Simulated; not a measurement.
# A ladder of settings on generalised stacking fault on (110) of BePd (80 atoms)

Aim: see how far forces, energy and pressure of generalised stacking fault on (110) of BePd (80 atoms) move when the settings change, and what each change costs. A setting counts as converged where the r.m.s. difference of forces stays under 1 % of the r.m.s. force.

Main program and level: unnamed code; Kohn-Sham DFT, PBE, PAW (set soft_2), plane waves.

## Step 1: The structure

The cell holds 80 atoms: 40 Be and 40 Pd. Cell: a = 5.626 Å, b = 7.956 Å, c = 19.913 Å, α = 90.0°, β = 87.3°, γ = 90.0°. It derives from BePd (CsCl-type). CsCl-type BePd (a = 2.813 Å), cell with z along [110], 2 x 2 x 5 periods; the third cell vector is tilted by 0.333 of [001] and lengthened by 0 Å, so the cell holds one fault; displaced by a Gaussian of 0.01 Å.

Limits known from the start: The cell is under 6 Å thick along one periodic direction, so every atom has periodic images of itself close by, which move with it. The host structure and its lattice constant were typed by rule, without a check against the phase diagram.

## Step 2: Plane-wave single point

This run is the reference for what follows, at a cutoff of 420 eV.

input.yaml reads:

```yaml
crystal:
  lattice:
    - [5.626, 0.0, 0.0]
    - [0.0, 7.95637, 0.0]
    - [0.93769, 0.0, 19.89091]
  atoms:
    - { symbol: Be, position: [0.83545, 0.00027, 0.99902] }
    - { symbol: Pd, position: [0.23369, 0.99952, 0.09869] }
    - { symbol: Be, position: [0.33219, 0.99772, 0.00056] }
    - { symbol: Pd, position: [0.73277, 0.99882, 0.0999] }
    - { symbol: Be, position: [0.83063, 0.50274, 0.99906] }
    - { symbol: Pd, position: [0.23261, 0.5016, 0.099] }
    - { symbol: Be, position: [0.33489, 0.4996, 0.99955] }
    - { symbol: Pd, position: [0.73332, 0.50184, 0.09976] }
    - { symbol: Be, position: [0.97912, 0.24887, 0.09917] }
    - { symbol: Pd, position: [0.21492, 0.24839, 0.19966] }
    - { symbol: Be, position: [0.48136, 0.24766, 0.10009] }
    - { symbol: Pd, position: [0.71613, 0.25202, 0.19958] }
    - { symbol: Be, position: [0.96727, 0.99955, 0.19892] }
    - { symbol: Pd, position: [0.19874, 0.00195, 0.29996] }
    - { symbol: Be, position: [0.46459, 0.99874, 0.19967] }
    - { symbol: Pd, position: [0.69963, 0.99863, 0.29885] }
    - { symbol: Be, position: [0.98368, 0.75026, 0.09987] }
    - { symbol: Pd, position: [0.21742, 0.74929, 0.19993] }
    - { symbol: Be, position: [0.48299, 0.74924, 0.0994] }
    - { symbol: Pd, position: [0.71669, 0.74921, 0.19987] }
    - { symbol: Be, position: [0.96767, 0.49986, 0.19955] }
    - { symbol: Pd, position: [0.19752, 0.50009, 0.29973] }
    - { symbol: Be, position: [0.46781, 0.4995, 0.19923] }
    - { symbol: Pd, position: [0.69774, 0.49756, 0.2991] }
    - { symbol: Be, position: [0.95027, 0.2509, 0.29945] }
    - { symbol: Pd, position: [0.18366, 0.25171, 0.39936] }
    - { symbol: Be, position: [0.44991, 0.24974, 0.30036] }
    - { symbol: Pd, position: [0.68531, 0.25026, 0.3997] }
    - { symbol: Be, position: [0.93394, 0.99953, 0.39973] }
    - { symbol: Pd, position: [0.16734, 0.99969, 0.49944] }
    - { symbol: Be, position: [0.43473, 0.9998, 0.40005] }
    - { symbol: Pd, position: [0.66488, 0.99948, 0.49976] }
    - { symbol: Be, position: [0.94869, 0.74866, 0.29972] }
    - { symbol: Pd, position: [0.18633, 0.75219, 0.39898] }
    - { symbol: Be, position: [0.45376, 0.75156, 0.29976] }
    - { symbol: Pd, position: [0.68582, 0.74824, 0.39979] }
    - { symbol: Be, position: [0.93301, 0.50156, 0.39921] }
    - { symbol: Pd, position: [0.16552, 0.49955, 0.49931] }
    - { symbol: Be, position: [0.43598, 0.49991, 0.3998] }
    - { symbol: Pd, position: [0.66538, 0.50109, 0.49894] }
    - { symbol: Be, position: [0.91761, 0.24976, 0.49933] }
    - { symbol: Pd, position: [0.14956, 0.24995, 0.59953] }
    - { symbol: Be, position: [0.4129, 0.24911, 0.50015] }
    - { symbol: Pd, position: [0.64976, 0.25142, 0.59941] }
    - { symbol: Be, position: [0.90047, 0.00021, 0.59872] }
    - { symbol: Pd, position: [0.13343, 0.99969, 0.69931] }
    - { symbol: Be, position: [0.39969, 0.00073, 0.59911] }
    - { symbol: Pd, position: [0.63328, 0.00035, 0.70007] }
    - { symbol: Be, position: [0.91744, 0.75073, 0.49963] }
    - { symbol: Pd, position: [0.15035, 0.7509, 0.59949] }
    - { symbol: Be, position: [0.41736, 0.74847, 0.50024] }
    - { symbol: Pd, position: [0.64868, 0.75183, 0.59888] }
    - { symbol: Be, position: [0.89839, 0.49939, 0.59911] }
    - { symbol: Pd, position: [0.13386, 0.49957, 0.69905] }
    - { symbol: Be, position: [0.39871, 0.50152, 0.59953] }
    - { symbol: Pd, position: [0.63526, 0.50098, 0.69956] }
    - { symbol: Be, position: [0.88452, 0.25053, 0.70023] }
    - { symbol: Pd, position: [0.11683, 0.25085, 0.7988] }
    - { symbol: Be, position: [0.38333, 0.25239, 0.69968] }
    - { symbol: Pd, position: [0.61818, 0.24951, 0.80003] }
    - { symbol: Be, position: [0.86575, 0.00168, 0.79928] }
    - { symbol: Pd, position: [0.10111, 0.00013, 0.89897] }
    - { symbol: Be, position: [0.36424, 0.99838, 0.79997] }
    - { symbol: Pd, position: [0.59598, 0.99848, 0.89981] }
    - { symbol: Be, position: [0.8848, 0.7493, 0.6999] }
    - { symbol: Pd, position: [0.11699, 0.75012, 0.79935] }
    - { symbol: Be, position: [0.38413, 0.74919, 0.69851] }
    - { symbol: Pd, position: [0.6163, 0.7481, 0.79856] }
    - { symbol: Be, position: [0.86875, 0.49942, 0.79875] }
    - { symbol: Pd, position: [0.10174, 0.49958, 0.89919] }
    - { symbol: Be, position: [0.36402, 0.49778, 0.79971] }
    - { symbol: Pd, position: [0.59852, 0.50029, 0.89926] }
    - { symbol: Be, position: [0.84821, 0.24973, 0.89988] }
    - { symbol: Pd, position: [0.08212, 0.2494, 0.99905] }
    - { symbol: Be, position: [0.35049, 0.24971, 0.89931] }
    - { symbol: Pd, position: [0.58441, 0.24969, 0.99952] }
    - { symbol: Be, position: [0.85072, 0.75024, 0.89841] }
    - { symbol: Pd, position: [0.08425, 0.75022, 0.0001] }
    - { symbol: Be, position: [0.35346, 0.75146, 0.89852] }
    - { symbol: Pd, position: [0.58211, 0.74853, 0.99856] }
kpoints:
  mp_grid: { grid: [4, 3, 1] }
hamiltonian:
  xc: pbe
scf:
  occupations: { method: cold, width: 0.15 }
output:
  forces: true
  stress: true
  populations: true
  dos:
    method: { smearing: { sigma: 0.15 } }
    de: 0.1
    projected: { site_lists: { Be: [Be], Pd: [Pd] } }
  eigenvalues: true
  write_density: true
  write_potential: true
  volumetric_format: npy
  elf: true
```

The run is started by

```
dft run input.yaml --threads 8 --pin off --max-ram 15872MiB --backend cpu --events-out ev --progress --plain --runs-dir out
```

Numbers of over 12 decimals in the logs are rounded to 6 here.

The program printed:

```text
Engine: dft, x86_64-unknown-linux-gnu
Pseudopotentials: kind: paw
Pseudopotential: Be, paw, valence charge 2, recommended cutoff 420 eV (normal), Be.paw
Pseudopotential: Pd, paw, valence charge 18, recommended cutoff 420 eV (normal), Pd.paw
[... 5 lines on functional and potentials left out ...]
Crystal: 80 atoms, lattice volume = 890.368 Å³
Basis set: ecut = 420 eV, 17397 PW (Γ), exchange–correlation on 80×108×270 points (8 copies of the dense FFT grid, shifted against one another)
Bands: 480, of which v1, the nominal top of the filled ones, is band 400 counted from 1 (399 counted from 0)
Symmetry: 1 space group operations
Space group: P1 (ITA 1), of the structure as read, at distance tolerance 9.6e-5 Å
k-points: 7 of 12 (time reversal used)
[... 5 lines on functional and potentials left out ...]
Initial density: superposition of atomic densities (neutral atoms: chi_scale 0, normalization atom), corrected by the library's trained network
Initial wavefunctions: pseudopotential atomic-orbital guess
Functional: x = pbe(κ = 0.804, μ = 0.219515), c = pbe(β = 0.066725)
SCF iter   1: F=—  HF=-282667.294600 eV  |F-HF|=—  |Δ(HF+E_count)|=         —  Δρ=3.39e-3  dr2=3.60e-1  ethr=1.77e-3  ⟨swp⟩=5.1  Hψ=12187  notcnv=0  defer=121
preconditioner: auto → Kerker (q_TF=auto, 2.680 Å⁻¹)  [metal: Δε(μ)=0.002 eV  Ē_g=8.074 eV  σ=0.150 eV  W_gap=0.01  n_scr=292 (ndim 8)  ℏωp=27.3 eV  f_vac=0.000  D(μ)=44.19/eV (n_scr^D=414)]
SCF iter   2: F=—  HF=-282667.285228 eV  |F-HF|=—  |Δ(HF+E_count)|=   9.37e-3  S|Δr|=    0.00e0  Δρ=1.73e-3  dr2=1.31e-1  ethr=4.51e-5  ⟨swp⟩=1.0  Hψ=3864  notcnv=0  defer=119
SCF iter   3: F=—  HF=-282667.279721 eV  |F-HF|=—  |Δ(HF+E_count)|=   5.51e-3  S|Δr|=    0.00e0  Δρ=3.60e-4  dr2=1.29e-2  ethr=1.63e-5  ⟨swp⟩=1.3  Hψ=2955  notcnv=0  defer=119
SCF iter   4: F=—  HF=-282667.279239 eV  |F-HF|=—  |Δ(HF+E_count)|=   4.83e-4  S|Δr|=    0.00e0  Δρ=1.35e-4  dr2=8.62e-4  ethr=1.61e-6  ⟨swp⟩=1.4  Hψ=2958  notcnv=0  defer=119
SCF iter   5: F=—  HF=-282667.279140 eV  |F-HF|=—  |Δ(HF+E_count)|=   9.83e-5  S|Δr|=    0.00e0  Δρ=4.97e-5  dr2=1.43e-4  ethr=1.08e-7  ⟨swp⟩=2.0  Hψ=3073  notcnv=0  defer=119
SCF iter   6: F=—  HF=-282667.279156 eV  |F-HF|=—  |Δ(HF+E_count)|=   1.58e-5  S|Δr|=    0.00e0  Δρ=1.79e-5  dr2=8.73e-6  ethr=1.78e-8  ⟨swp⟩=2.0  Hψ=3092  notcnv=0  defer=119
SCF iter   7: F=—  HF=-282667.279562 eV  |F-HF|=—  |Δ(HF+E_count)|=   4.06e-4  S|Δr|=    0.00e0  Δρ=5.25e-6  dr2=1.15e-6  ethr=1.09e-9  ⟨swp⟩=2.0  Hψ=4623  notcnv=0  defer=119
SCF iter   8: F=—  HF=-282667.279562 eV  |F-HF|=—  |Δ(HF+E_count)|=   7.49e-8  S|Δr|=    0.00e0  Δρ=1.52e-6  dr2=1.54e-7  ethr=1.44e-10  ⟨swp⟩=2.1  Hψ=4209  notcnv=0  defer=119
SCF iter   9: F=-282667.279562 eV  HF=-282667.279562 eV  |F-HF|=2.61e-8  |Δ(HF+E_count)|=   4.89e-9  S|Δr|=    0.00e0  Δρ=5.74e-7  dr2=2.65e-8  ethr=1.25e-11  ⟨swp⟩=13.7  Hψ=23006  notcnv=0
SCF 1 converged in 9 iterations: F = -282667.279562 eV  dr2 = 2.65e-8
  greatest PAW one-centre occupation: 0.999 electrons in one spin orbital (limit 2), on the Pd atom at site 1 (counted from 0), in its partial waves of l = 0
SCF converged after 9 iterations
Stability not checked: this state was not tested for a lower state beside it, because cold or Methfessel-Paxton smearing, or corrected tetrahedra, fill the levels in a way that the test cannot read (fill_not_monotonic; see scf.lower_state_search)
Free energy (F): -282667.279562 eV
Harris-Foulkes:  -282667.279562 eV  (|F-HF|=2.61e-8)
Internal energy: -282667.106713 eV  (E = F + TS)
E sigma→0 (E₀):  -282667.221945 eV
Entropy (-TS):   -0.172849 eV (-2.161 meV/atom)
Fermi energy:    16.913046 eV
Step filling:    the computed levels leave a gap of 0.0022 eV = 0.0 smearing widths at the electron count; against every level under it full and every level over it empty, smearing changes F+E_penalty+E_count by -108.777 meV and its σ→0 estimate by -51.161 meV
--- Per-component energies (eV) ---
  E_band       = -7609.659214
  E_kinetic    = 21383.978144
  E_local      = -88166.945766  (includes V_loc(G=0)·N_el)
  E_nonlocal   = 8798.382632
  E_hartree    = 36470.971018
  E_xc         = -7579.564842
  E_vxc        = -9356.142293  (∫ρ·V_xc dr)
  E_paw        = -152370.828145  (= ΣΔE_a)
  E_vpaw       = -13210.887358  (= ΣTr[D̂ρ^β])
  E_aug_tail   = 0.008957  (compensation charges beyond the density's cutoff)
  E_ewald      = -101203.108711
  E_smearing   = -0.172849  (= −TS)
  E_closure    = -0.000000  (closes the sum)
  Σ components = -282667.279562   (vs F -282667.279562, Δ=0.00e0)
--- Forces (eV/Å), atoms counted from 1 ---
  atom   1  Be     0.51469259    -0.02945205    -1.71216165
  atom   2  Pd    -0.68578792     0.02308430     1.46096594
  atom   3  Be     0.69726974     0.09449804    -2.29992345
  atom   4  Pd    -0.53901649     0.00017894     0.84323187
  atom   5  Be     0.62031636    -0.12464956    -1.81790773
  atom   6  Pd    -0.54978572    -0.18144553     1.15657871
  atom   7  Be     0.58611402    -0.04485035    -1.95317420
  atom   8  Pd    -0.56564011    -0.12385748     0.88208860
  atom   9  Be    -0.53921413     0.04866742     1.83605657
  atom  10  Pd     0.06811284     0.11535645    -0.00802948
  atom  11  Be    -0.53422752     0.10433650     1.74533602
  atom  12  Pd    -0.03236588    -0.19578864     0.02298477
  atom  13  Be    -0.08578027    -0.00319783     0.08297360
  atom  14  Pd     0.04205680    -0.10755720    -0.01554392
[...]
atom  79  Be    -0.06871708    -0.08288511     0.01658311
  atom  80  Pd     0.67415657     0.08998545    -0.82275309
  max |Σ_I F_I| component: 2.27e-6 eV/Å
--- Stress (GPa, compression-positive) ---
        4.109282       0.003170      -2.293720
        0.003170       2.460885       0.028438
       -2.293720       0.028438       7.025855
  P = ⅓ Tr σ = 4.5320 GPa (45.320 kbar)
--- Band table (eV; the first three rows and the last of 7) ---
  k-point 0: bands = ["-68.5386", "-68.5367", "-68.5327", "-68.5251", [... 464 levels ...], "23.1403", "23.1546", "23.1636", "23.2651", "23.2806", "23.2850", "23.5799", "23.5950", "23.6044", "23.6117", "23.6224", "23.6249"]
[...]
--- Löwdin populations: 80 sites ---
  site symbol       q [e]
     0     Be      1.3977
     1     Pd     17.6182
     2     Be      1.3986
[...]
79     Pd     17.6158
  spilling = 0.050089 (of n_electrons = 800.000000)
```

Elapsed: 48 s, on 8 threads of Intel Xeon 6975P-C (Granite Rapids), shared host; peak memory 9.6 GiB; 6.2 min of CPU time.

The column dr2 measures how far the density is from self-consistency, as an energy; F and HF (Harris–Foulkes) agree once it is small.

The program notes that it cut back its work space to fit the memory limit.

Read from the output:

* free energy: -282667.2796 eV
* free energy per atom: -3533.3410 eV/atom
* SCF cycles: 9
* pressure: 4.532 GPa
* r.m.s. force component: 0.4282 eV/Å
* longest force: 2.405 eV/Å
* Fermi energy: 16.91 eV
* levels partly filled by over 2 per cent: 51
* spilling of the projection: 0.05009

The r.m.s. force component of 0.43 eV/Å and the pressure of 4.5 GPa set the scale for the differences below.

## Step 3: Support functions high

The cell is solved in localised support functions. The level high gives here a grid of 36×48×120 points and a radius of 4.20 Å.

This step: Kohn-Sham DFT, PBE, PAW (set soft_2), localised support functions (high).

input.yaml, the sections that differ from step 2:

```yaml
scf:
  occupations: { method: cold, width: 0.15 }
  eigensolver: { kind: { support_functions: { accuracy: high } } }
  mixing: { beta: 0.4 }
  max_iter: 150
output:
  forces: true
  stress: true
# crystal, kpoints, hamiltonian: as in step 2
```

The program printed:

```text
Warning: scf.eigensolver.kind.support_functions: disabling space-group detection — the functions' gradient is summed over unrotated k-points, so no spatial operation reduces the k-mesh or symmetrises the density; time reversal is kept, so that k and −k are solved as one point where they differ and the mesh holds both, and exact exchange and, on two spinor components, a DFT+U term hold to it where the run has them: [...]
settings of this run that can trade accuracy for cost: scf.eigensolver.kind.support_functions [...]
[...]
Crystal: 80 atoms, lattice volume = 890.368 Å³
Basis set: ecut = 420 eV, 17397 PW (Γ), exchange–correlation on 90×120×300 points (8 copies of the dense FFT grid, shifted against one another)
Bands: 480, of which v1, the nominal top of the filled ones, is band 400 counted from 1 (399 counted from 0)
Symmetry: 1 space group operations
k-points: 7 of 12 (time reversal used)
[...]
Eigensolver: Support functions (high, 36×48×120 points, laid for a spacing of at most 0.176269 Å, radius 4.195084 Å, 1 species' potentials softened for the grid, 2 wholly corrected for its errors in the mean over positions, 2 with the egg-box correction, energy correction by stochastic trace)
[...]
SCF iter   1: F=—  HF=-282755.494888 eV  |F-HF|=—  |Δ(HF+E_count)|=         —  Δρ=2.20e-1  dr2=5.74e2  ethr=1.00e-1
[...]
SCF iter  37: F=—  HF=-282667.397710 eV  |F-HF|=—  |Δ(HF+E_count)|=   5.79e-4  S|Δr|=    0.00e0  Δρ=1.42e-6  dr2=1.47e-8  ethr=1.00e-12  κ⁻¹=2.9e-5(r=7)
SCF iter  38: F=-282667.397995 eV  HF=-282667.397995 eV  |F-HF|=1.16e-9  |Δ(HF+E_count)|=   2.85e-4  S|Δr|=    0.00e0  Δρ=5.33e-7  dr2=1.77e-9  ethr=1.00e-12
SCF 1 converged in 38 iterations: F = -282667.416115 eV  dr2 = 1.77e-9
[...]
SCF converged after 38 iterations
[...]
Free energy (F): -282667.416115 eV
[...]
Internal energy: -282667.243317 eV  (E = F + TS)
E sigma→0 (E₀):  -282667.358516 eV
Entropy (-TS):   -0.172798 eV (-2.160 meV/atom)
Fermi energy:    16.911831 eV
[...]
Σ components = -282667.416115   (vs F -282667.416115, Δ=0.00e0)
--- Forces (eV/Å), atoms counted from 1 ---
  atom   1  Be     0.51448248    -0.02945347    -1.71165956
  atom   2  Pd    -0.68534127     0.02295511     1.46077441
  atom   3  Be     0.69704202     0.09436552    -2.29922590
  atom   4  Pd    -0.53869986     0.00014569     0.84335202
[...]
atom  80  Pd     0.67360059     0.08991342    -0.82278109
  max |Σ_I F_I| component: 3.68e-3 eV/Å
--- Stress (GPa, compression-positive) ---
        4.098886       0.003281      -2.290220
        0.003281       2.446010       0.028458
       -2.290220       0.028458       7.010457
  P = ⅓ Tr σ = 4.5185 GPa (45.185 kbar)
--- Band table (eV; the first three rows and the last of 7) ---
[...]
guard bands above this table: 64 of the run's 480 bands (output.publish_guard_bands: true publishes all)
[...]
```

The job ended after 6.1 min (8 threads; peak memory 5.5 GiB).

The program notes that the band table was not solved further than the SCF left it, the correction for the support functions is uncertain, the support functions were not fully converged and it switched symmetry off.

Keys that differ from the reference: support_functions.accuracy = "high", scf.max_iter = 150 and scf.mixing.beta = 0.4.

Forces differ from the reference by 0.18 meV/Å r.m.s., 0.043 % of their size, well within a tolerance of 1 %; the energy by -1.7 meV/atom. It took 6.1 min and 38 cycles; the reference's time can't be set against it, since the two runs asked for unlike analyses.

[end of part 1 of 4]

[Logs are printed without paths, hosts, clocks, repeated set-up lines and the standing remarks that a program may print on its own settings, such as how far it seeks lower states.]

[Hosts, paths, dates, database ids (printed as entryN), source tags and the programs' standing remarks are cut or masked in the printed files.]
